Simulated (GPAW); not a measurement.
# FeS2 (Marcasite): G0W0 with GPAW, start to end, part 2 of 2

Wanted: ground state, empty states, screening and self-energy for FeS2 (Marcasite).

GPAW 26.7.0; LDA and many-body steps on it, plane waves. Known limits of the many-body steps: not at the basis limit; no spin polarisation; d states lean on the start; coarse k mesh.

So far. Step 3 (Bands along the symmetry lines): The gap is 0.710 eV, −0.039 eV from the run before at this level. Step 4 (Empty states on the mesh, 4×4×4 mesh, 141 bands): On this mesh the gap is 0.762 eV.

The database entry behind the starting cell differs from later determinations by our own check (an axis about 0.6 % short against later determinations), so it need not match the best structure at ambient conditions.

## (5) Screening and self-energy, 4×4×4 mesh, 131 bands, screening to 80 eV

Now the one-shot GW correction: screening in the RPA, then the self-energy of the levels asked for.

This step: G0W0 on LDA, plane waves, PAW.

run.py reads:

```python
import json
import numpy as np
from gpaw.mpi import world
from gpaw.response.g0w0 import G0W0

gw = G0W0('full.gpw',
    filename='gw',
    kpts=[0, 8, 10, 13],
    bands=(18, 22),
    ecut=80,
    nbands=131,
    integrate_gamma='WS',
    ppa=True)
gw.calculate()
res = {mode: {k: v for k, v in r.items() if k != 'sigma_eskwn'}
       for mode, r in gw.all_results.items()}

if world.rank == 0:
    with open('result.json', 'w') as f:
        json.dump(res, f, default=lambda x: x.tolist())
```

On the command line:

```console
$ mpirun -n 8 gpaw python run.py
```

Numbers of over 12 decimals in the logs are rounded to 6 here.

What it wrote:

```text
Using integrator: PointIntegrator
FrequencyGridDescriptor(from 0.000+0.000j to 0.000+27.211j eV, 2 points)
Nonperiodic BCs:  [False False False]
Using integrator: PointIntegrator
FrequencyGridDescriptor(from 0.000+0.000j to 0.000+27.211j eV, 2 points)
Nonperiodic BCs:  [False False False]
  ___  _ _ _
 |   || | | |
 | | || | | |
 |__ ||_____|
 |___|

BZ k-points: Symmetries present (total): 4

  [... matrices ...]
64 k-points: 4 x 4 x 4 Monkhorst-Pack grid + [1/8,1/8,1/8]
30 k-points in the irreducible part of the Brillouin zone
       k-points in crystal coordinates                weights
   0:     0.00000000    0.00000000    0.00000000          1/64
   1:     0.00000000    0.00000000    0.25000000          2/64
   2:     0.00000000    0.00000000    0.50000000          1/64
   3:     0.00000000    0.25000000    0.00000000          2/64
   4:     0.00000000    0.25000000    0.25000000          4/64
   5:     0.00000000    0.25000000    0.50000000          2/64
   6:     0.00000000    0.50000000    0.00000000          1/64
   7:     0.00000000    0.50000000    0.25000000          2/64
   8:     0.00000000    0.50000000    0.50000000          1/64
   9:     0.25000000   -0.25000000    0.00000000          2/64
          ...
  29:     0.50000000    0.50000000    0.50000000          1/64

Distributing spins, k-points and bands (1 x 4 x 4) over 8 processes
Number of blocks: 1

Quasi particle states:
k-points (IBZ indices): [0, 8, 10, 13]
Band range: (18, 22)
  [... matrices ...]
Computational parameters:
Plane wave cut-off: 80 eV
Number of bands: 131
Coulomb cutoff: None
Broadening: 0.1 eV

fxc modes: GW
Kernel: RPA
Using Godby-Needs plasmon-pole approximation:
  Fitting energy: i*E0, E0 = 1.000 Hartree
Summing all q:

Calculating screened Coulomb potential
No Coulomb truncation
FrequencyGridDescriptor(from 0.000+0.000j to 0.000+27.211j eV, 2 points)
Removing empty qpoint cache files...

Calculating chi0 body with:
    Ground state adapter containing:
    Number of spins: 1
    Number of kpoints: 64
    Number of irreducible kpoints: 30
    Number of completely occupied states: 20
    Number of partially occupied states: 20
    Occupied states memory: 5.2734375 M / cpu

    Linear response parametrization:
    q_c: [0.0, 0.0, 0.0]
    Number of frequency points: 2
    Planewave cutoff: 80.0
    Number of bands: 131
    Number of planewaves: 125
    Broadening (eta): 1e-06
    comm.size: 8
    kncomm.size: 8
    blockcomm.size: 1

    Memory estimate of potentially large arrays:
        chi0_wGG: 0.476837 M / cpu
Integrating chi0 body.

Symmetries of q_c:
    Direct symmetries (Uq -> q): 4
    Indirect symmetries (TUq -> q): 0
In total 4 allowed symmetries.

  [... matrices ...]
30 groups of equivalent kpoints. 53.125% reduction.

Integral kind: response function
Integrating chi0 head and wings.

Symmetries of q_c:
    Direct symmetries (Uq -> q): 4
    Indirect symmetries (TUq -> q): 0
In total 4 allowed symmetries.

  [... matrices ...]
30 groups of equivalent kpoints. 53.125% reduction.

Integral kind: response function wings

Calculating chi0 body with:
    Ground state adapter containing:
    Number of spins: 1
    Number of kpoints: 64
    Number of irreducible kpoints: 30
    Number of completely occupied states: 20
    Number of partially occupied states: 20
    Occupied states memory: 5.2734375 M / cpu

    Linear response parametrization:
[... the further q-points ...]

Results:
f:      Occupation numbers
eps:     KS-eigenvalues [eV]
vxc:     KS vxc [eV]
exx:     Exact exchange [eV]
sigma:   Self-energies [eV]
dsigma:  Self-energy derivatives
Z:       Renormalization factors
qp:      QP-energies [eV]

k-point 0 (0): (0.000, 0.000, 0.000)                GW
band       f     eps     vxc     exx   sigma  dsigma       Z      qp
                                                                   GW
  18   1.000   8.589 -29.479 -33.436   4.904  -0.431   0.699   9.251
  19   1.000   8.831 -28.649 -30.392   2.785  -0.406   0.711   9.572
  20   0.000  10.541 -16.007 -11.995  -3.205  -0.268   0.789  11.178
  21   0.000  10.759 -30.646 -25.942  -3.279  -0.406   0.711  11.772

k-point 1 (8): (0.000, 0.500, 0.500)                GW
band       f     eps     vxc     exx   sigma  dsigma       Z      qp
                                                                   GW
  18   1.000   9.027 -30.259 -35.750   6.330  -0.442   0.693   9.608
  19   1.000   9.027 -30.259 -35.750   6.331  -0.444   0.693   9.609
  20   0.000  10.141 -30.792 -24.774  -4.388  -0.408   0.710  11.299
  21   0.000  10.141 -30.792 -24.774  -4.388  -0.408   0.710  11.298

k-point 2 (10): (0.250, -0.250, 0.250)                GW
band       f     eps     vxc     exx   sigma  dsigma       Z      qp
                                                                   GW
  18   1.000   9.053 -28.213 -32.803   5.363  -0.414   0.707   9.599
  19   1.000   9.323 -28.074 -32.472   5.145  -0.404   0.712   9.854
  20   0.000  10.394 -27.977 -22.562  -3.982  -0.381   0.724  11.433
  21   0.000  10.922 -27.308 -22.347  -3.651  -0.377   0.726  11.873

k-point 3 (13): (0.250, 0.000, 0.250)                GW
band       f     eps     vxc     exx   sigma  dsigma       Z      qp
                                                                   GW
  18   1.000   9.176 -27.944 -32.216   5.035  -0.406   0.711   9.719
  19   1.000   9.379 -28.454 -32.736   5.050  -0.407   0.711   9.925
  20   0.000  10.618 -27.311 -20.843  -4.982  -0.377   0.726  11.697
  21   0.000  10.994 -27.384 -21.845  -4.178  -0.378   0.726  11.982
```

It took 74 s on 8 MPI ranks of Intel Xeon 6975P-C (Granite Rapids), shared host; peak memory 2.8 GiB.

Numbers from this step:

- G0W0 gap on the mesh: 1.253 eV
- least direct G0W0 gap on the computed points: 1.579 eV
- Z at the valence top: 0.7109
- Z at the conduction bottom: 0.7889
- starting gap on the mesh: 0.7619 eV
- k of the valence top: 0.25, 0, 0.25
- k of the conduction bottom: 0, 0, 0

The gap on the mesh goes from 0.76 eV to 1.25 eV, a correction of +0.49 eV.

Limits: finite bands, cutoff and mesh; no spin polarisation; d states lean on the start; coarse k mesh. v1 is the top filled band, c1 the lowest empty one. The levels before and after the correction (eV, zero at the valence-band top of each column):

```
           conduction bottom  valence top
Kohn-Sham               0.76         0.00
     G0W0               1.25         0.00
```

```
                      level  energy (eV)
Kohn-Sham              Γ v2       -0.790
Kohn-Sham              Γ v1       -0.548
Kohn-Sham              Γ c1        1.162
Kohn-Sham              Γ c2        1.380
Kohn-Sham  (0.25 0 0.25) v2       -0.203
Kohn-Sham  (0.25 0 0.25) v1        0.000
Kohn-Sham  (0.25 0 0.25) c1        1.239
Kohn-Sham  (0.25 0 0.25) c2        1.615
     G0W0              Γ v2       -0.674
     G0W0              Γ v1       -0.353
     G0W0              Γ c1        1.253
     G0W0              Γ c2        1.848
     G0W0  (0.25 0 0.25) v2       -0.206
     G0W0  (0.25 0 0.25) v1        0.000
     G0W0  (0.25 0 0.25) c1        1.772
     G0W0  (0.25 0 0.25) c2        2.057
```

## (6) Where the time went

Times are wall times on 8 MPI ranks of Intel Xeon 6975P-C (Granite Rapids), shared host, good to a factor of about two.

```
                          step  time  share  memory (GiB)
                  ground state  12 s    9 %           1.6
bands along the symmetry lines  17 s   13 %           1.8
      empty states on the mesh  30 s   23 %           1.9
     screening and self-energy  74 s   56 %           2.8
```

## (7) Outcome

```yaml
lda_gap: 0.71 eV, indirect
g0w0_gap_on_the_mesh: 1.25 eV
g0w0_gap_over_the_zone_rigid_shift: 1.20 eV
gw_settings: 4×4×4 mesh, 131 bands, screening to 80 eV, Godby-Needs plasmon pole
known_limits: not at the basis limit; no spin polarisation; d states lean on the start; coarse k mesh
```

**Reading.** G0W0 moves the gap on the mesh from 0.76 eV to 1.25 eV (+0.49 eV), with Z of 0.71 and 0.79 at the edges. The mesh misses the band edges by 0.05 eV in all; a rigid shift gives 1.20 eV for the zone. The dearest step here is «screening and self-energy». Bands and cutoff are finite, so the gap is not at the basis limit. The miss can reach some tenths of an eV and take either sign; the mesh is an error of its own. These stock PAW sets were not made for GW. A denser mesh or path gives a starting gap of 0.71 eV: the GW mesh misses a band edge, so its gaps are not the fundamental one. The 4×4×4 mesh is coarse for this cell, which bears on the long-range parts of exchange and screening. The runs have no spin polarisation. For a closed low-spin shell that is the natural state; where a d or f shell is open it is a constraint, and the gap is then not the crystal's own. With d states at the gap, one-shot GW leans hard on its start.

[Paths, hosts, dates, memory and timing lines, banners, echoed tables and standing remarks are left out of the program output.]

[Logs are printed without paths, hosts, clocks, repeated set-up lines and the standing remarks that a program may print on its own settings, such as how far it seeks lower states.]

[Runs of the session that timed out or met a known fault of the program may be left out.]

[Hosts, paths, dates, database ids (printed as entryN), source tags and the programs' standing remarks are cut or masked in the printed files.]
